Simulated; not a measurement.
**Charge state 0 of V_S in K2S (Fm-3m)**

How does the lattice of K2S (Fm-3m) respond to V_S at charge 0, and which states lie at the filling edge? The model is a cell of 384 host atoms with 1 S taken out.

Main program and level: unnamed code; plane-wave PAW DFT, PBEsol; relaxation and single points of a defect supercell.

**1. The starting structure**

The cell holds 383 atoms: 256 K and 127 S. Cell: a = 25.409 Å, b = 25.409 Å, c = 25.409 Å, α = 109.5°, β = 109.5°, γ = 109.5°. It derives from K2S (space group Fm-3m). Nearest the centre at fractional (0.500, 0.500, 0.500): K305 at 3.18 Å, K173 at 3.18 Å, K337 at 3.18 Å, K338 at 3.18 Å, K341 at 3.18 Å, K260 at 3.18 Å, K358 at 3.18 Å, K16 at 3.18 Å.

Known beforehand: the electronic dielectric constant, 3.16, and the static one, 6.15, computed on the host (DFPT, PBEsol).

The cell's shortest repeat is 25.4 Å.

**2. The atoms on their starting sites, PBEsol**

A self-consistent run at fixed geometry supplies the density and the potential.

Input file q0.ideal/input.yaml:

```yaml
crystal:
  lattice:
    - [-7.334835, 7.334835, 7.334835]
    - [7.334835, -7.334835, 7.334835]
    - [7.334835, 7.334835, -7.334835]
  atoms:
    - { symbol: K, position: [0.0, 0.0, 0.25] }
    - { symbol: K, position: [0.0, 0.25, 0.0] }
    - { symbol: K, position: [0.0, 0.5, 0.75] }
    - { symbol: K, position: [0.0, 0.75, 0.5] }
    - { symbol: K, position: [0.25, 0.0, 0.0] }
    - { symbol: K, position: [0.25, 0.25, 0.75] }
    - { symbol: K, position: [0.25, 0.5, 0.5] }
    - { symbol: K, position: [0.25, 0.75, 0.25] }
    - { symbol: K, position: [0.5, 0.0, 0.75] }
    - { symbol: K, position: [0.5, 0.25, 0.5] }
    - { symbol: K, position: [0.5, 0.5, 0.25] }
    - { symbol: K, position: [0.5, 0.75, 0.0] }
    - { symbol: K, position: [0.75, 0.0, 0.5] }
    - { symbol: K, position: [0.75, 0.25, 0.25] }
    - { symbol: K, position: [0.75, 0.5, 0.0] }
    - { symbol: K, position: [0.75, 0.75, 0.75] }
    - { symbol: K, position: [0.0, 0.0, 0.75] }
    - { symbol: K, position: [0.0, 0.25, 0.5] }
    - { symbol: K, position: [0.0, 0.5, 0.25] }
    - { symbol: K, position: [0.0, 0.75, 0.0] }
    - { symbol: K, position: [0.25, 0.0, 0.5] }
    - { symbol: K, position: [0.25, 0.25, 0.25] }
    - { symbol: K, position: [0.25, 0.5, 0.0] }
    - { symbol: K, position: [0.25, 0.75, 0.75] }
    - { symbol: K, position: [0.5, 0.0, 0.25] }
    - { symbol: K, position: [0.5, 0.25, 0.0] }
    - { symbol: K, position: [0.5, 0.5, 0.75] }
    - { symbol: K, position: [0.5, 0.75, 0.5] }
    - { symbol: K, position: [0.75, 0.0, 0.0] }
    - { symbol: K, position: [0.75, 0.25, 0.75] }
    - { symbol: K, position: [0.75, 0.5, 0.5] }
    - { symbol: K, position: [0.75, 0.75, 0.25] }
    - { symbol: S, position: [0.0, 0.0, 0.0] }
    - { symbol: S, position: [0.0, 0.25, 0.75] }
    - { symbol: S, position: [0.0, 0.5, 0.5] }
    - { symbol: S, position: [0.0, 0.75, 0.25] }
    - { symbol: S, position: [0.25, 0.0, 0.75] }
    - { symbol: S, position: [0.25, 0.25, 0.5] }
    - { symbol: S, position: [0.25, 0.5, 0.25] }
    - { symbol: S, position: [0.25, 0.75, 0.0] }
    - { symbol: S, position: [0.5, 0.0, 0.5] }
    - { symbol: S, position: [0.5, 0.25, 0.25] }
    - { symbol: S, position: [0.5, 0.5, 0.0] }
    - { symbol: S, position: [0.5, 0.75, 0.75] }
    - { symbol: S, position: [0.75, 0.0, 0.25] }
    - { symbol: S, position: [0.75, 0.25, 0.0] }
    - { symbol: S, position: [0.75, 0.5, 0.75] }
    - { symbol: S, position: [0.75, 0.75, 0.5] }
  supercell: [2, 2, 2]
  defects: [{ vacancy: 368 }]
basis:
  ecutwfc: 420
  xc_grid: 2
hamiltonian:
  xc: pbesol
kpoints:
  mp_grid: { grid: [1, 1, 1] }
scf:
  occupations: { method: fermi_dirac, width: 0.01 }
  max_iter: 80
output:
  forces: true
  charged_corrections:
    epsilon: 3.16
    static_epsilon: 6.15
    defect_position: [0.5, 0.5, 0.5]
  eigenvalues: true
checkpoint:
  write: "../q0.ideal.run"
  compress: false
  write_wavefunctions: false
  write_every: 100000
```

Command:

```
dft run input.yaml --threads 32 --pin off --max-ram 131891MiB --backend cuda --events-out ev --progress --plain --runs-dir out
```

Numbers of over 12 decimals in the logs are rounded to 6 here.

The log of the run:

```text
[... repeated set-up lines and file paths are left out, and long positions are rounded to six places ...]
Engine: dft, aarch64-unknown-linux-gnu
Pseudopotentials: kind: paw
Pseudopotential: K, paw, valence charge 9, recommended cutoff 420 eV (normal), K.paw
Pseudopotential: S, paw, valence charge 6, recommended cutoff 420 eV (normal), S.paw
Functional definition: PBEsol
  exchange = pbesol_x
  correlation = pbesol_c
device memory: the entry about to start is reckoned to put 50.2 GiB on a device that reports 182.5 GiB free
GPU FFT provider: cuFFT
GPU libraries: cuBLAS 13.8.1, cuFFT 12.4.0, cuSOLVER 12.3.2
GPU matrix products: emulated (plane waves: as basis.precision tells), large ones in fixed point in workspaces of 1.00 GiB
Crystal: 383 atoms, lattice volume = 12627.606 Å³
Basis set: ecut = 420 eV, 246617 PW (Γ), exchange–correlation on 360×360×360 points (8 copies of the dense FFT grid, shifted against one another)
Bands: 1916, of which v1, the nominal top of the filled ones, is band 1533 counted from 1 (1532 counted from 0)
Symmetry: 48 space group operations
Space group: Im-3m (ITA 229), of the structure as read, at distance tolerance 2.3e-4 Å
k-points: 1
Non-local potential: K, projectors of the file, l = 0: 3, l = 1: 2, l = 2: 2
Non-local potential: S, projectors of the file, l = 0: 2, l = 1: 2, l = 2: 2
PAW form: soft (Blöchl's): semilocal exchange-correlation on the pseudo side does not see the compensation charge
PAW frozen core: K, regenerated for the run's functional, and the local potential with it (the file was generated under x = pbe(κ = 0.804, μ = 0.219515), c = pbe(β = 0.066725))
PAW frozen core: S, regenerated for the run's functional, and the local potential with it (the file was generated under x = pbe(κ = 0.804, μ = 0.219515), c = pbe(β = 0.066725))
PAW one-centre angular grid: K, 110 points (default); XC on 64 Gauss nodes
PAW one-centre angular grid: S, 110 points (default); XC on 64 Gauss nodes
Initial density: superposition of atomic densities (neutral atoms: chi_scale 0, normalization atom), corrected by the library's trained network
Initial wavefunctions: pseudopotential atomic-orbital guess
GPU buffer pool allocated for 5832000 grid points (all kernels)
GPU transforms: local potential and band sums: pruned to the plane-wave sphere, on 180×180×180
GPU projectors: on the FFT box's points about the atoms, with room for 2628215 of them (16 bands a pass); [...]
Functional: x = pbesol(κ = 0.804, μ = 0.123457), c = pbesol(β = 0.046)
SCF iter   1: F=—  HF=-500896.010833 eV  |Δ(HF+E_count)|=         —  Δρ=2.84e-3  dr2=2.19e0  Hψ=8036
preconditioner: auto → Resta (q_TF=auto, 2.155 Å⁻¹)  ε∞=2.5  [insulator: Δε(μ)=1.147 eV  Ē_g=13.590 eV  σ=0.010 eV  W_gap=1.00  n_scr=2122 (ndim 8)  ℏωp=16.7 eV  f_vac=0.131  D(μ)=0.00/eV (n_scr^D=0)  ε∞_Penn≈2.5]
SCF iter   2: F=—  HF=-500895.347382 eV  |Δ(HF+E_count)|=   6.63e-1  Δρ=1.06e-3  dr2=1.80e-1  Hψ=3470
SCF iter   3: F=—  HF=-500895.305755 eV  |Δ(HF+E_count)|=   4.16e-2  Δρ=3.58e-4  dr2=1.79e-2  Hψ=3076
automatic band count: iteration 3 solves 1777 bands in place of 1916: the levels show a gap, and the empty bands left out lie too high to hold charge; the band table lists the bands solved (type scf.n_extra_bands for more)
SCF iter   4: F=—  HF=-500895.306508 eV  |Δ(HF+E_count)|=   7.53e-4  Δρ=9.36e-5  dr2=1.74e-3  Hψ=3581
SCF iter   5: F=—  HF=-500895.308261 eV  |Δ(HF+E_count)|=   1.75e-3  Δρ=2.84e-5  dr2=3.11e-4  Hψ=3070
SCF iter   6: F=—  HF=-500895.310777 eV  |Δ(HF+E_count)|=   2.52e-3  Δρ=1.22e-5  dr2=5.82e-5  Hψ=2815
SCF iter   7: F=—  HF=-500895.310845 eV  |Δ(HF+E_count)|=   6.77e-5  Δρ=3.71e-6  dr2=4.21e-6  Hψ=2814
SCF iter   8: F=—  HF=-500895.310851 eV  |Δ(HF+E_count)|=   6.10e-6  Δρ=1.30e-6  dr2=3.36e-7  Hψ=3071
SCF iter   9: F=-500895.310852 eV  HF=-500895.310852 eV  |Δ(HF+E_count)|=   9.21e-7  Δρ=4.88e-7  dr2=5.58e-8  Hψ=11052
SCF 1 converged in 9 iterations: F = -500895.310852 eV  dr2 = 5.58e-8
  greatest PAW one-centre occupation: 0.987 electrons in one spin orbital (limit 2), on the K atom at site 337 (counted from 0), in its partial waves of l = 0
SCF converged after 9 iterations
Free energy (F): -500895.310852 eV
Harris-Foulkes:  -500895.310852 eV  (|F-HF|=1.49e-8)
Internal energy: -500895.310852 eV  (E = F + TS)
E sigma→0 (E₀):  -500895.310852 eV
Fermi energy:    4.781511 eV
--- Per-component energies (eV) ---
  E_band       = -28476.214606
  E_kinetic    = 78634.514003
  E_local      = -173946.666531  (includes V_loc(G=0)·N_el)
  E_nonlocal   = 7105.534996
  E_hartree    = 60516.640211
  E_xc         = -46483.618181
  E_vxc        = -53138.427636  (∫ρ·V_xc dr)
  E_paw        = -269214.668384  (= ΣΔE_a)
  E_vpaw       = -8164.453642  (= ΣTr[D̂ρ^β])
  E_aug_tail   = -0.000555  (compensation charges beyond the density's cutoff)
  E_ewald      = -157542.532573
  E_core_change = 35.486162  (= ΣΔE_core)
  E_smearing   = -0.000000  (= −TS)
  E_closure    = -0.000000  (closes the sum)
  Σ components = -500895.310852   (vs F -500895.310852, Δ=0.00e0)
--- Forces (eV/Å), atoms counted from 1 ---
  atom   1  K     -0.00051715    -0.00051715    -0.00078138
  atom   2  K     -0.00051715    -0.00078138    -0.00051715
  [... 4 atoms left out ...]
  [... 377 more lines of this table ...]
  max |Σ_I F_I| component: 2.59e-16 eV/Å
--- Band table (eV) ---
  k-point 0: bands = ["-26.6018", "-26.5857", "-26.5857", "-26.5857", "-26.5700", "-26.5700", "-26.5700", "-26.5545", "-26.2946", [... rest cut ...]
```

Run time: 10 s. Hardware: 1 × NVIDIA GB200 with 32 threads of Arm Neoverse V2, shared host; peak memory 3.4 GiB; 26 s of CPU time.

Reading the cycles: dr2 is the Hartree energy of the density residual (eV), the measure of convergence; HF is the Harris–Foulkes estimate of the energy, which meets the free energy F at convergence.

**3. Relaxing the atoms**

Random displacements of about 0.05 Å break the site symmetry at the start, so that the relaxation can reach a distorted minimum if there is one.

q0.relax/input.yaml, as its differences from q0.ideal/input.yaml of step 2:

```diff
@@ -64,3 +64,3 @@
 scf:
-  occupations: { method: fermi_dirac, width: 0.01 }
+  occupations: { method: fixed }
   max_iter: 80
@@ -72,7 +72,10 @@
     defect_position: [0.5, 0.5, 0.5]
-  eigenvalues: true
+relax:
+  f_tol: 0.02
+  max_steps: 60
+  random_displacement: { amplitude: 0.05, seed: 17 }
 checkpoint:
-  write: "../q0.ideal.run"
+  write: "../q0.relax.run"
   compress: false
-  write_wavefunctions: false
+  write_wavefunctions: true
   write_every: 100000
```

The log of the run:

```text
[...]
GPU FFT provider: cuFFT
GPU libraries: cuBLAS 13.8.1, cuFFT 12.4.0, cuSOLVER 12.3.2
[...]
Crystal: 383 atoms, lattice volume = 12627.606 Å³
Basis set: ecut = 420 eV, 246617 PW (Γ), exchange–correlation on 360×360×360 points (8 copies of the dense FFT grid, shifted against one another)
Bands: 1916, of which v1, the nominal top of the filled ones, is band 1533 counted from 1 (1532 counted from 0)
Symmetry: 1 space group operations
k-points: 1
[...]
GPU buffer pool allocated for 5832000 grid points (all kernels)
[...]
SCF iter   1: F=—  HF=-500894.724213 eV  |Δ(HF+E_count)|=         —  Δρ=2.84e-3  dr2=2.12e0  Hψ=5763
[...]
SCF iter   7: F=-500894.167682 eV  HF=-500894.167678 eV  |Δ(HF+E_count)|=   5.03e-5  Δρ=3.66e-6  dr2=4.01e-6  Hψ=5109
SCF 1 converged in 7 iterations: F = -500894.167682 eV  dr2 = 4.01e-6
[...]
relax step   1: F+E_penalty+E_count = -500894.16768244 eV  Δ(F+E_penalty+E_count) = +0.000e0 eV  max|allowed force component| = 2.483e-1 eV/Å  Δτ_max = 0.0000 Å  (7 SCF iters, dr2 threshold 1.00e-5 eV, accepted)
[...]
relax step   2: F+E_penalty+E_count = -500895.29944310 eV  Δ(F+E_penalty+E_count) = -1.132e0 eV  max|allowed force component| = 8.193e-2 eV/Å  Δτ_max = 0.1219 Å  (7 SCF iters, dr2 threshold 3.85e-6 eV, accepted)
relax step   3: F+E_penalty+E_count = -500895.44983120 eV  Δ(F+E_penalty+E_count) = -1.504e-1 eV  max|allowed force component| = 8.424e-3 eV/Å  Δτ_max = 0.0772 Å  (7 SCF iters, dr2 threshold 4.20e-7 eV, accepted)
[...]
relax step   4: F+E_penalty+E_count = -500895.44983130 eV  Δ(F+E_penalty+E_count) = -9.371e-8 eV  max|allowed force component| = 8.424e-3 eV/Å  Δτ_max = 0.0000 Å  (2 SCF iters, accepted)
NSCF: frozen V_eff on 1 k-points
the search or the solves at the SCF's close may have found levels that the self-consistency loop had missed (the run counts none). By its estimate they hold under 1e-12 electrons; where the run keeps them, the occupations were computed again with them
the band table was solved once a step of the walk had ended and its energy, with any forces and stress, was formed, with the checks that follow a solve (9051 applications of the Hamiltonian). They found nothing against the state; [...]
SCF converged after 2 iterations
Free energy (F): -500895.449831 eV
[...]
Internal energy: -500895.449831 eV  (E = F + TS)
E sigma→0 (E₀):  -500895.449831 eV
Fermi energy:    4.599013 eV
[...]
--- Forces (eV/Å), atoms counted from 1 ---
  atom   1  K      0.00136973    -0.00065383     0.00033737
  atom   2  K     -0.00012947    -0.00061822     0.00373753
  [... 4 atoms left out ...]
  [... 377 more lines of this table ...]
  max |Σ_I F_I| component: 2.05e-5 eV/Å
--- Band table (eV) ---
[...]
--- Relaxed structure (4 steps of the walk, 4 accepted, 0 SCFs on fresh bases) ---
  F+E_penalty+E_count = -500895.44983130 eV   max|allowed force component| = 8.424e-3 eV/Å
  atoms:
    - { symbol: K, position: [-0.000208, -0.000154, 0.124901] }
    - { symbol: K, position: [-0.000274, 0.124852, -8.511498072975854e-5] }
    [... 4 atoms left out ...]
  [... 377 more lines of this table ...]
```

Run time: 27 s. Hardware: 1 × NVIDIA GB200 with 32 threads; peak memory 12 GiB.

The steps of the relaxation:

| step | energy less that of the first step (eV) | largest force component (eV/Å) |
| --- | --- | --- |
| 1 | 0.0000 | 0.2483 |
| 2 | -1.1318 | 0.0819 |
| 3 | -1.2821 | 0.0084 |
| 4 | -1.2821 | 0.0084 |

The atoms that moved most (Å, from the sites as typed, ahead of the random displacement, the mean shift of all atoms taken out):

| atom | dx | dy | dz | length |
| --- | --- | --- | --- | --- |
| K260 | -0.095 | 0.095 | -0.094 | 0.164 |
| K173 | 0.093 | -0.093 | -0.092 | 0.160 |
| K305 | -0.091 | -0.092 | 0.093 | 0.159 |
| K358 | 0.090 | 0.091 | 0.091 | 0.157 |
| K338 | 0.090 | -0.091 | 0.091 | 0.157 |
| K341 | -0.091 | 0.091 | 0.088 | 0.156 |
| K16 | -0.089 | -0.087 | -0.086 | 0.151 |
| K337 | 0.086 | 0.086 | -0.087 | 0.150 |

The largest force component ends at 0.0084 eV/Å, within the tolerance of 0.02 eV/Å. The energy fell by 1.28 eV, counted from the randomly displaced start.

The atoms nearest to the centre after the run:

| atom | distance (Å) |
| --- | --- |
| K337 | 3.327 |
| K16 | 3.329 |
| K341 | 3.330 |
| K358 | 3.332 |
| K338 | 3.333 |
| K305 | 3.334 |
| K173 | 3.339 |
| K260 | 3.341 |

**4. Levels and charges at this geometry**

The energy is taken again at one point at (¼, ¼, ¼), on the same structure. This run also reports how far each state near the gap is spread.

The sampling is now one point at (¼, ¼, ¼).

Input file q0.quarter/input.yaml:

```yaml
crystal:
  checkpoint: "../q0.relax.run"
  host: checkpoint
basis:
  ecutwfc: 420
  xc_grid: 2
hamiltonian:
  xc: pbesol
kpoints:
  mp_grid: { grid: [1, 1, 1], shift: [0.25, 0.25, 0.25] }
scf:
  occupations: { method: fermi_dirac, width: 0.01 }
  max_iter: 80
output:
  forces: true
  charged_corrections:
    epsilon: 3.16
    static_epsilon: 6.15
    defect_position: [0.5, 0.5, 0.5]
  eigenvalues: true
  eigenstates: { localisation: true }
checkpoint:
  read: "../q0.relax.run"
  write: "../q0.quarter.run"
  compress: false
  write_wavefunctions: false
  write_every: 100000
```

The log of the run:

```text
[...]
crystal.checkpoint: the structure is that of <dir>, a `relax` run, at its step 4: its result, under pbesol at a charge of 0 e; 383 atoms read, 0 with a starting moment; crystal.structure_sha256 for this input is
[...]
GPU FFT provider: cuFFT
GPU libraries: cuBLAS 13.8.1, cuFFT 12.4.0, cuSOLVER 12.3.2
[...]
Crystal: 383 atoms, lattice volume = 12627.606 Å³
Basis set: ecut = 420 eV, 246617 PW (Γ), exchange–correlation on 360×360×360 points (8 copies of the dense FFT grid, shifted against one another)
Bands: 1916, of which v1, the nominal top of the filled ones, is band 1533 counted from 1 (1532 counted from 0)
[... 1 set-up line as in the run before ...]
[...]
k-points: 1
[...]
GPU buffer pool allocated for 5832000 grid points (all kernels)
[...]
SCF iter   7: F=-500895.419871 eV  HF=-500895.419871 eV  |Δ(HF+E_count)|=   1.06e-7  Δρ=1.84e-7  dr2=8.28e-9  Hψ=4731
SCF 1 converged in 7 iterations: F = -500895.419871 eV  dr2 = 8.28e-9
[...]
SCF converged after 7 iterations
Free energy (F): -500895.419871 eV
[...]
Internal energy: -500895.419871 eV  (E = F + TS)
E sigma→0 (E₀):  -500895.419871 eV
Fermi energy:    5.016719 eV
[...]
--- Forces (eV/Å), atoms counted from 1 ---
  atom   1  K      0.00180076    -0.00021570     0.00130416
  atom   2  K      0.00028980     0.00034850     0.00417485
  [... 4 atoms left out ...]
  [... 377 more lines of this table ...]
  max |Σ_I F_I| component: 3.80e-6 eV/Å
--- Band table (eV) ---
[...]
```

Run time: 58 s. Hardware: 1 × NVIDIA GB200 with 32 threads; peak memory 13 GiB; 15 min of CPU time.

Under PBEsol at one point at (¼, ¼, ¼) the largest force component on this structure is 0.02 eV/Å.

From eigenstates.tsv, first k-point; energies on the run's zero. The participation number counts the atoms that a state is spread over, of 383; bands count from 0.

| spin | band | energy (eV) | occupation | participation | largest share on | share |
| --- | --- | --- | --- | --- | --- | --- |
| both | 1527 | 2.669 | 2.00 | 120.7 | S92 | 0.02 |
| both | 1528 | 2.669 | 2.00 | 110.4 | S40 | 0.02 |
| both | 1529 | 2.669 | 2.00 | 107.4 | S83 | 0.02 |
| both | 1530 | 2.670 | 2.00 | 119.2 | S177 | 0.02 |
| both | 1531 | 2.670 | 2.00 | 120.6 | S43 | 0.02 |
| both | 1532 | 4.687 | 2.00 | 13.8 | K16 | 0.10 |
| both | 1533 | 5.357 | 0.00 | 246.1 | K73 | 0.01 |
| both | 1534 | 5.358 | 0.00 | 250.4 | K218 | 0.01 |
| both | 1535 | 5.359 | 0.00 | 247.0 | K52 | 0.01 |
| both | 1536 | 5.530 | 0.00 | 257.7 | K337 | 0.01 |
| both | 1537 | 5.883 | 0.00 | 50.8 | K338 | 0.06 |

Under PBEsol at one point at (¼, ¼, ¼), the highest filled state is spread over 14 of 383 atoms, and the lowest empty one, 0.67 eV above it, is spread over 246 of 383 atoms.

**5. Results**

* charge: 0
* total moment: none, the run has no spin polarisation
* energy gained in the first finished relaxation of this state as set up: 1.28 eV, from the randomly displaced start
* largest displacement from the ideal sites: 0.16 Å
* atoms nearest to the centre: K 3.33, K 3.33, K 3.33, K 3.33, K 3.33, K 3.33, K 3.34, K 3.34 Å
* highest filled state at the first k-point: spread over 14 of 383 atoms
* lowest empty state at the first k-point: 0.67 eV above it, spread over 246 of 383 atoms

At charge 0 the cell relaxes by 1.28 eV from its start (a figure that depends in part on that start) in its first finished relaxation; after the last one (PBEsol) atoms stand up to 0.16 Å from the ideal sites; at the first k-point the highest filled state is spread over 14 of 383 atoms and the lowest empty one lies 0.67 eV above it. Counted from the ideal sites, the relaxation gains 0.14 eV. Under PBEsol, the energy fell by 1.282 eV from the randomly displaced start; against the sites as typed, K260 ends farthest off, by 0.16 Å, once the mean shift is taken out. Filled and empty levels lie under 1 eV apart, and no spin-polarised run was made, so a triplet could lie lower. Limits: one k-point off the zone centre stands for the whole zone; PBEsol makes the gap too small and tends to spread out bound carriers.

[Logs are printed without paths, hosts, clocks, repeated set-up lines and the standing remarks that a program may print on its own settings, such as how far it seeks lower states.]

[Hosts, paths, dates, database ids (printed as entryN), source tags and the programs' standing remarks are cut or masked in the printed files.]

[A defect's name tells the site on which it was built; relaxed atoms can leave that site.]

[For some hosts the program warned that the k-mesh of the response run may be too coarse for force constants and the static dielectric constant; such warnings are not shown here.]
